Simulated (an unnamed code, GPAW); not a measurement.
**ScF (model structure): what the settings do to the optical spectrum**

Settings are changed, step by step, from a base run on ScF (model structure). The cell was made here by substitution or stacking, whether or not such a phase is known. It was built so: All Cl replaced by F and La replaced by Sc in the R-3m structure of LaCl. The cell is first relaxed with the unnamed code.

Method: DFT, LDA, plane-wave PAW (GPAW data sets), scalar-relativistic, RPA, optical limit, in GPAW 26.7.0.

Most raw output is cut from this account.

## Step 1: Starting point

It takes space group R-3m (No. 166, trigonal). Conventional cell: a = 3.123 Å, b = 3.123 Å, c = 21.005 Å, α = 90.00°, β = 90.00°, γ = 120.00°. Nearest to Sc lie 3 F at 2.22 Å. Nearest to F lie 3 Sc at 2.22 Å. All Cl replaced by F and La replaced by Sc in the R-3m structure of LaCl. Farther neighbours and most contacts between anions are not listed.

## Step 2: Relaxation

Spectra hang on bond lengths, so the cell is first brought to its minimum.

This step: DFT, LDA, plane-wave PAW, default files, scalar-relativistic, relaxation (unnamed code).

input.yaml reads:

```yaml
crystal:
  lattice:
    - [1.5613778619, 0.9014619289, 7.00170356]
    - [-1.5613778619, 0.9014619289, 7.00170356]
    - [0.0, -1.8029238578, 7.00170356]
  atoms:
    - { symbol: Sc, position: [0.77899, 0.77899, 0.77899] }
    - { symbol: Sc, position: [0.22101, 0.22101, 0.22101] }
    - { symbol: F, position: [0.6157, 0.6157, 0.6157] }
    - { symbol: F, position: [0.3843, 0.3843, 0.3843] }
kpoints:
  mp_grid: { grid: [8, 8, 8] }
scf:
  occupations: { method: fermi_dirac, width: 0.05 }
hamiltonian:
  xc: lda
output:
  forces: true
  stress: true
relax:
  f_tol: 0.02
  max_steps: 50
  cell: {}
```

The run is started by

```bash
dft run input.yaml --threads 1 --pin off --max-ram 4096MiB --backend cpu --events-out ev --progress --plain --runs-dir out
```

The job ended after 58 s (1 thread of Arm Neoverse V2, shared host; peak memory 0.36 GiB).

The steps of the relaxation:

| step | energy less that of the first step (eV) | largest force component (eV/Å) | pressure (GPa) | volume (Å³) |
| --- | --- | --- | --- | --- |
| 1 | 0.0000 | 2.8100 | 0.41 | 59.13 |
| 2 | -0.3189 | 0.5545 | -3.02 | 62.73 |
| 3 | -0.4116 | 0.3092 | -1.81 | 61.55 |
| 4 | -0.4776 | 0.4005 | 0.35 | 60.10 |
| 5 | -0.5058 | 0.1898 | 0.59 | 58.98 |
| 6 | -0.5230 | 0.0463 | 0.60 | 57.87 |
| 7 | -0.5222 | 0.0375 | -0.33 | 58.29 |
| 8 | -0.5232 | 0.0112 | 0.03 | 58.08 |
| 9* | -0.5396 | 0.0123 | 0.42 | 58.08 |
| 10 | -0.5438 | 0.0328 | 0.50 | 57.58 |
| 11 | -0.5437 | 0.0026 | 0.09 | 57.94 |
| 12 | -0.5435 | 0.0020 | -0.01 | 58.01 |
| 13* | -0.5438 | 0.0016 | 0.00 | 58.01 |
| 14 | -0.5440 | 0.0067 | -0.03 | 57.97 |
| 15 | -0.5441 | 0.0015 | 0.01 | 57.96 |
| 16* | -0.5440 | 0.0015 | 0.00 | 57.96 |

Relaxation steps marked * repeat the geometry before them on a plane-wave basis chosen anew for their cell, so energy and pressure can jump there.

Forces are held to the 12 operations that the run works with; a distortion that breaks them can't arise in this run.

| cell as run | before | after | change |
| --- | --- | --- | --- |
| a (Å) | 7.230 | 6.389 | -11.6 % |
| b (Å) | 7.230 | 6.389 | -11.6 % |
| c (Å) | 7.230 | 6.389 | -11.6 % |
| α (°) | 24.94 | 30.06 | +20.5 % |
| β (°) | 24.94 | 30.06 | +20.5 % |
| γ (°) | 24.94 | 30.06 | +20.5 % |
| volume (Å³/atom) | 14.78 | 14.49 | -2.0 % |

The atoms that moved most (Å, as changes of fractional coordinates times the final cell):

| atom | dx | dy | dz | length |
| --- | --- | --- | --- | --- |
| Sc1 | 0.000 | 0.000 | -0.263 | 0.263 |
| Sc2 | 0.000 | 0.000 | 0.263 | 0.263 |
| F3 | 0.000 | 0.000 | 0.115 | 0.115 |
| F4 | 0.000 | 0.000 | -0.115 | 0.115 |

The relaxed structure:

```xyz
4
Lattice="1.6567 0.9565 6.0963 -1.6567 0.9565 6.0963 0.0000 -1.9130 6.0963" Properties=species:S:1:pos:R:3 pbc="T T T"
Sc    0.0000    0.0000   13.9842
Sc    0.0000    0.0000    4.3049
F     0.0000    0.0000   11.3754
F     0.0000    0.0000    6.9136
```

The relaxation ends with a largest force component of 0.0015 eV/Å and a pressure of 0.00 GPa.

## Step 3: Ground state

The self-consistent density comes first; it also tells whether there is a gap, which decides the occupations and the need for a Drude term.

This step: DFT, LDA, plane-wave PAW (GPAW data sets), scalar-relativistic, ground state (GPAW 26.7.0).

gs.py reads:

```python
from ase import Atoms
from ase.dft.bandgap import bandgap
from gpaw import GPAW, PW, FermiDirac

atoms = Atoms(['Sc', 'Sc', 'F', 'F'],
              cell=[[1.656694156109, 0.956492816995, 6.096343260800],
                    [-1.656694156109, 0.956492816995, 6.096343260800],
                    [0.000000000000, -1.912985633989, 6.096343260800]],
              scaled_positions=[[0.764621192800, 0.764621192800, 0.764621192800],
                                [0.235378807200, 0.235378807200, 0.235378807200],
                                [0.621978651500, 0.621978651500, 0.621978651500],
                                [0.378021348500, 0.378021348500, 0.378021348500]],
              pbc=[True, True, True])
atoms.calc = GPAW(mode=PW(400), xc='LDA', kpts={'size': (8, 8, 8), 'gamma': True},
                  occupations=FermiDirac(0.05), maxiter=150, txt='gs.txt')
print('energy (eV)', atoms.get_potential_energy())
print('Fermi level (eV)', atoms.calc.get_fermi_level())
print('valence electrons', atoms.calc.get_number_of_electrons())
print('gap (eV)', bandgap(atoms.calc, output=None)[0])
print('direct gap (eV)', bandgap(atoms.calc, direct=True, output=None)[0])
atoms.calc.write('gs.gpw')
```

The run is started by

```bash
OMP_NUM_THREADS=1 python gs.py
```

Numbers from this step:

| Property | Result |
| --- | --- |
| energy | -22.92 eV |
| Fermi energy | 6.922 eV |
| electrons | 36 |

There are states at the Fermi level within the smearing, so the occupations stay smeared and the carriers get a Drude term.

## Step 4: Bands for the response

The response needs many more empty bands than the density does.

This step: DFT, LDA, plane-wave PAW (GPAW data sets), scalar-relativistic, bands at fixed density (GPAW 26.7.0).

nscf.py reads:

```python
from ase.dft.bandgap import bandgap
from gpaw import GPAW, FermiDirac

calc = GPAW('gs.gpw').fixed_density(kpts={'size': (12, 12, 12), 'gamma': True}, nbands=53, convergence={'bands': 47},
                                    occupations=FermiDirac(0.05), txt='nscf.txt')
print('gap (eV)', bandgap(calc, output=None)[0])
print('direct gap (eV)', bandgap(calc, direct=True, output=None)[0])
print('top band over the Fermi level (eV)', min(calc.get_eigenvalues(kpt=k)[46] for k in range(len(calc.get_ibz_k_points()))) - calc.get_fermi_level())
calc.write('full.gpw', mode='all')
```

The run is started by

```bash
OMP_NUM_THREADS=1 python nscf.py
```

## Step 5: Dielectric function, RPA

Local fields let the induced charge screen the field inside the cell, which as a rule lowers ε, most along directions where the density is uneven.

This step: DFT, LDA, plane-wave PAW (GPAW data sets), scalar-relativistic, RPA, optical limit (GPAW 26.7.0).

df.py reads:

```python
from gpaw.response.df import DielectricFunction

df = DielectricFunction('full.gpw', frequencies={'type': 'nonlinear', 'domega0': 0.03, 'omega2': 8},
                        ecut=30,
                        eta=0.2,
                        nbands=47,
                        rate=0.05,
                        txt='df.txt')
for direction in ['x', 'z']:
    df.get_dielectric_function(xc='RPA', direction=direction, filename=f'df_{direction}.csv')
```

The run is started by

```bash
OMP_NUM_THREADS=1 python df.py
```

Sum at mesh points, not converged in k. The Im ε by photon energy; read off at these points:

| photon energy (eV) | E ∥ x | E ∥ z |
| --- | --- | --- |
| 0.50 | 8.67 | 4.29 |
| 1.00 | 1.99 | 1.07 |
| 1.50 | 3.54 | 1.33 |
| 2.00 | 6.98 | 1.55 |
| 2.50 | 5.65 | 1.39 |
| 3.00 | 5.67 | 1.48 |
| 3.50 | 4.79 | 1.36 |
| 4.00 | 3.96 | 1.67 |
| 4.50 | 3.95 | 1.94 |
| 4.89 | 4.38 | 2.78 |
| 5.00 | 4.36 | 3.15 |
| 5.50 | 3.80 | 4.35 |
| 6.00 | 2.21 | 3.23 |
| 6.50 | 1.58 | 3.05 |
| 7.00 | 1.08 | 2.45 |
| 7.50 | 1.36 | 2.24 |
| 8.00 | 2.15 | 2.66 |
| 8.50 | 1.77 | 3.57 |
| 9.00 | 2.30 | 3.93 |
| 9.50 | 1.96 | 3.41 |
| 10.00 | 2.29 | 3.34 |
| 10.38 | 2.71 | 2.43 |
| 10.50 | 2.66 | 2.15 |
| 11.00 | 2.07 | 1.61 |
| 11.50 | 2.03 | 1.29 |
| 12.00 | 1.45 | 1.39 |
| 12.50 | 1.30 | 1.37 |
| 13.00 | 0.944 | 1.21 |
| 13.50 | 0.685 | 1.02 |
| 14.00 | 0.545 | 0.991 |
| 14.50 | 0.486 | 1.05 |

## Step 6: A changed input

In this try the input is made faulty on purpose, to show what that does.

df.py: that of step 5 with these lines changed.

```diff
@@ -5,6 +5,6 @@
                         eta=0.2,
-                        nbands=47,
+                        nbands=19,
                         rate=0.05,
                         txt='df.txt')
-for direction in ['x', 'z']:
+for direction in ['x']:
     df.get_dielectric_function(xc='RPA', direction=direction, filename=f'df_{direction}.csv')
```

The run is started by

```bash
OMP_NUM_THREADS=1 python df.py
```

The run finished. A setting was moved off its sound value on purpose, so it serves as a test and not as the result.

The fault put into the input: too few bands in the response.

The base run's input doesn't have this fault.

The runs together. The Im ε by photon energy; read off at these points:

| photon energy (eV) | sound run | this run |
| --- | --- | --- |
| 0.50 | 8.67 | 8.46 |
| 1.00 | 1.99 | 1.24 |
| 1.50 | 3.54 | 0.509 |
| 2.00 | 6.98 | 0.332 |
| 2.50 | 5.65 | 0.223 |
| 3.00 | 5.67 | 0.103 |
| 3.50 | 4.79 | 0.0597 |
| 4.00 | 3.96 | 0.0367 |
| 4.50 | 3.95 | 0.0233 |
| 4.89 | 4.38 | 0.0203 |
| 5.00 | 4.36 | 0.0200 |
| 5.50 | 3.80 | 0.0207 |
| 6.00 | 2.21 | 0.0260 |
| 6.50 | 1.58 | 0.0420 |
| 7.00 | 1.08 | 0.109 |
| 7.50 | 1.36 | 0.473 |
| 7.91 | 2.06 | 0.763 |
| 8.00 | 2.15 | 0.742 |
| 8.50 | 1.77 | 0.437 |
| 9.00 | 2.30 | 0.467 |
| 9.50 | 1.96 | 0.316 |
| 10.00 | 2.29 | 0.0948 |
| 10.38 | 2.71 | 0.0457 |
| 10.50 | 2.66 | 0.0383 |
| 11.00 | 2.07 | 0.0188 |
| 11.50 | 2.03 | 0.0120 |
| 12.00 | 1.45 | 0.00860 |
| 12.50 | 1.30 | 0.00655 |
| 13.00 | 0.944 | 0.00520 |
| 13.50 | 0.685 | 0.00426 |
| 14.00 | 0.545 | 0.00358 |
| 14.50 | 0.486 | 0.00308 |

## Step 7: Fewer bands

The geometry of step 5 again, with the band count changed.

How many empty bands does the window need?

df.py: that of step 6 with these lines changed.

```diff
@@ -5,3 +5,3 @@
                         eta=0.2,
-                        nbands=19,
+                        nbands=27,
                         rate=0.05,
```

The run is started by

```bash
OMP_NUM_THREADS=1 python df.py
```

This step gave:

```
centre of weight of the strongest loss peak in the window : 6.936 eV
```

The runs together. Table of Im ε by photon energy; read off at these points:

| photon energy (eV) | base run | fewer bands |
| --- | --- | --- |
| 0.50 | 8.67 | 8.69 |
| 1.00 | 1.99 | 1.97 |
| 1.50 | 3.54 | 3.48 |
| 2.00 | 6.98 | 6.90 |
| 2.50 | 5.65 | 5.68 |
| 3.00 | 5.67 | 5.72 |
| 3.50 | 4.79 | 4.78 |
| 4.00 | 3.96 | 3.96 |
| 4.50 | 3.95 | 3.95 |
| 4.89 | 4.38 | 4.35 |
| 5.00 | 4.36 | 4.31 |
| 5.50 | 3.80 | 3.61 |
| 6.00 | 2.21 | 1.65 |
| 6.50 | 1.58 | 0.858 |
| 7.00 | 1.08 | 0.414 |
| 7.50 | 1.36 | 0.626 |
| 8.00 | 2.15 | 0.842 |
| 8.50 | 1.77 | 0.649 |
| 9.00 | 2.30 | 1.22 |
| 9.50 | 1.96 | 1.22 |
| 10.00 | 2.29 | 1.82 |
| 10.38 | 2.71 | 2.47 |
| 10.50 | 2.66 | 2.44 |
| 11.00 | 2.07 | - |
| 11.50 | 2.03 | - |
| 12.00 | 1.45 | - |
| 12.50 | 1.30 | - |
| 13.00 | 0.944 | - |
| 13.50 | 0.685 | - |
| 14.00 | 0.545 | - |
| 14.50 | 0.486 | - |

## Step 8: Summary of results

The carriers' damping of 0.05 eV is typed, not computed; it shapes the response at the lowest energies. In this version of GPAW the matrix elements of the optical limit are incomplete, which can lower ε − 1 by up to a tenth where first-row anions or d states rule, and shift it by more in d metals. GPAW's carrier term has the form −ωp²/(ω + i·rate)², which damps like twice the rate and fails at low energy, so the curves leave the lowest energies out. In the base run the sum runs over mesh points 0.18 Å⁻¹ apart with no interpolation, so peaks are partly noise of the mesh, and the Drude plasma energy, a sum over the Fermi surface, isn't converged.

[Machine, clock and banner lines and Python warnings are left out of the logs.]

[Logs are printed without paths, hosts, clocks, repeated set-up lines and the standing remarks that a program may print on its own settings, such as how far it seeks lower states.]

[Hosts, paths, dates, database ids (printed as entryN), source tags and the programs' standing remarks are cut or masked in the printed files.]
